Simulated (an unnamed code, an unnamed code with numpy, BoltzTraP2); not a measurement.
## CuI (Marshite): Seebeck coefficient, 300 K against p-type doping, fitted and tested on a withheld row

The database entry behind the starting cell differs from later determinations by our own check (about 0.15 % long (mineral sample)), so it need not match the best structure at ambient conditions.

System: CuI (Marshite), 1 Cu and 1 I in the cell, space group F-43m. Cell as run: a = 4.145, b = 4.145, c = 4.145 Å, angles 60.0, 60.0, 60.0°, 2 atoms. From the study “Band extrema and thermoelectric coefficients of CuI (Marshite)”.

Method: DFT LDA, scalar-relativistic, plane waves, PAW (unnamed code). Settings shared by all rows: cutoff 420 eV. The valence top is 3-fold degenerate, so holes have several branches whose masses depend on direction. Spin–orbit coupling, left out here, would split a branch off, which lowers the hole density of states and the p-type Seebeck coefficient. Semilocal functionals usually give gaps that are too small, and light masses that are too light along with them. Spin–orbit coupling is left out, which can shift and split bands of the heavier elements.

Boltzmann transport in rigid bands with a constant relaxation time, without phonon drag. Mean of the diagonal.

Results; the value marked ? is withheld:

```tsv
p-type doping (cm⁻³)	Seebeck coefficient, 300 K (μV/K)
1.000e17	780.0
1.000e18	?
3.000e18	487.2
1.000e19	384.1
3.000e19	291.3
1.000e20	193.3
3.000e20	113.2
1.000e21	55.5
```

Choose a law, fit it, and give the withheld Seebeck coefficient, 300 K (p-type doping = 1.000e18 cm⁻³).

**Law.** For a non-degenerate semiconductor the Seebeck coefficient moves by (k/e) ln 10 = 198 μV/K for each decade of carriers, a straight line in log10 n. Only rows with |S| over 200 μV/K (a picked bound, near the onset of degeneracy) and past any maximum of |S| are used. In symbols, S = c0 + c1 log10 n, with Seebeck coefficient, 300 K in μV/K.

**Fit.** Least squares on 4 rows: the means are 18.4885 for log10 n and 485.65 for the value; the sums about the means are Sxx = 3.45453 and Sxy = -682.216. So c1 = Sxy/Sxx = -197.484 and c0 = 485.65 − c1 × 18.4885 = 4136.84.

```tsv
p-type doping (cm⁻³)	log10 n	computed	fit	computed − fit
1.000e17	17	780.0	779.61	0.39
3.000e18	18.477	487.2	487.93	-0.73
1.000e19	19	384.1	384.64	-0.54
3.000e19	19.477	291.3	290.44	0.86
```

The slope is -197 μV/K a decade, 100 % of the non-degenerate 198.

**Prediction.** At p-type doping = 1.000e18 cm⁻³, log10 n = 18, so the law predicts 582.13 μV/K. The computed value is 581.6 μV/K, 0.53 below the prediction (0.1 % of it). The row lies between fitted rows, so this is an interpolation. The miss is about equal to the rms residual of the fit, 0.65.

Measured cost of this study's runs, whether or not they are used above (unnamed code, CuI, 2 atoms, cutoff 420 eV), all on 2 threads of AMD EPYC 9R45 (Zen 5), shared host:

| run | level | k-mesh | dense mesh | runs | wall time |
| --- | --- | --- | --- | --- | --- |
| SCF | LDA, spin-polarised | 6×6×6 | – | 1 | 1.2 s |
| cell relaxation | LDA | 8×8×8 | – | 3 | 1.2 to 2.8 s each |
| SCF, dense-mesh levels and bands, from a saved state | LDA | 8×8×8 | 20×20×20 | 1 | 3.8 s |
| SCF and states at listed k-points, from a saved state | LDA | 8×8×8 | – | 1 | 2.4 s |

[Launcher and loader lines and one remark on files are left out of these logs.]

[Logs are printed without paths, hosts, clocks, repeated set-up lines and the standing remarks that a program may print on its own settings, such as how far it seeks lower states.]

[Hosts, paths, dates, database ids (printed as entryN), source tags and the programs' standing remarks are cut or masked in the printed files.]
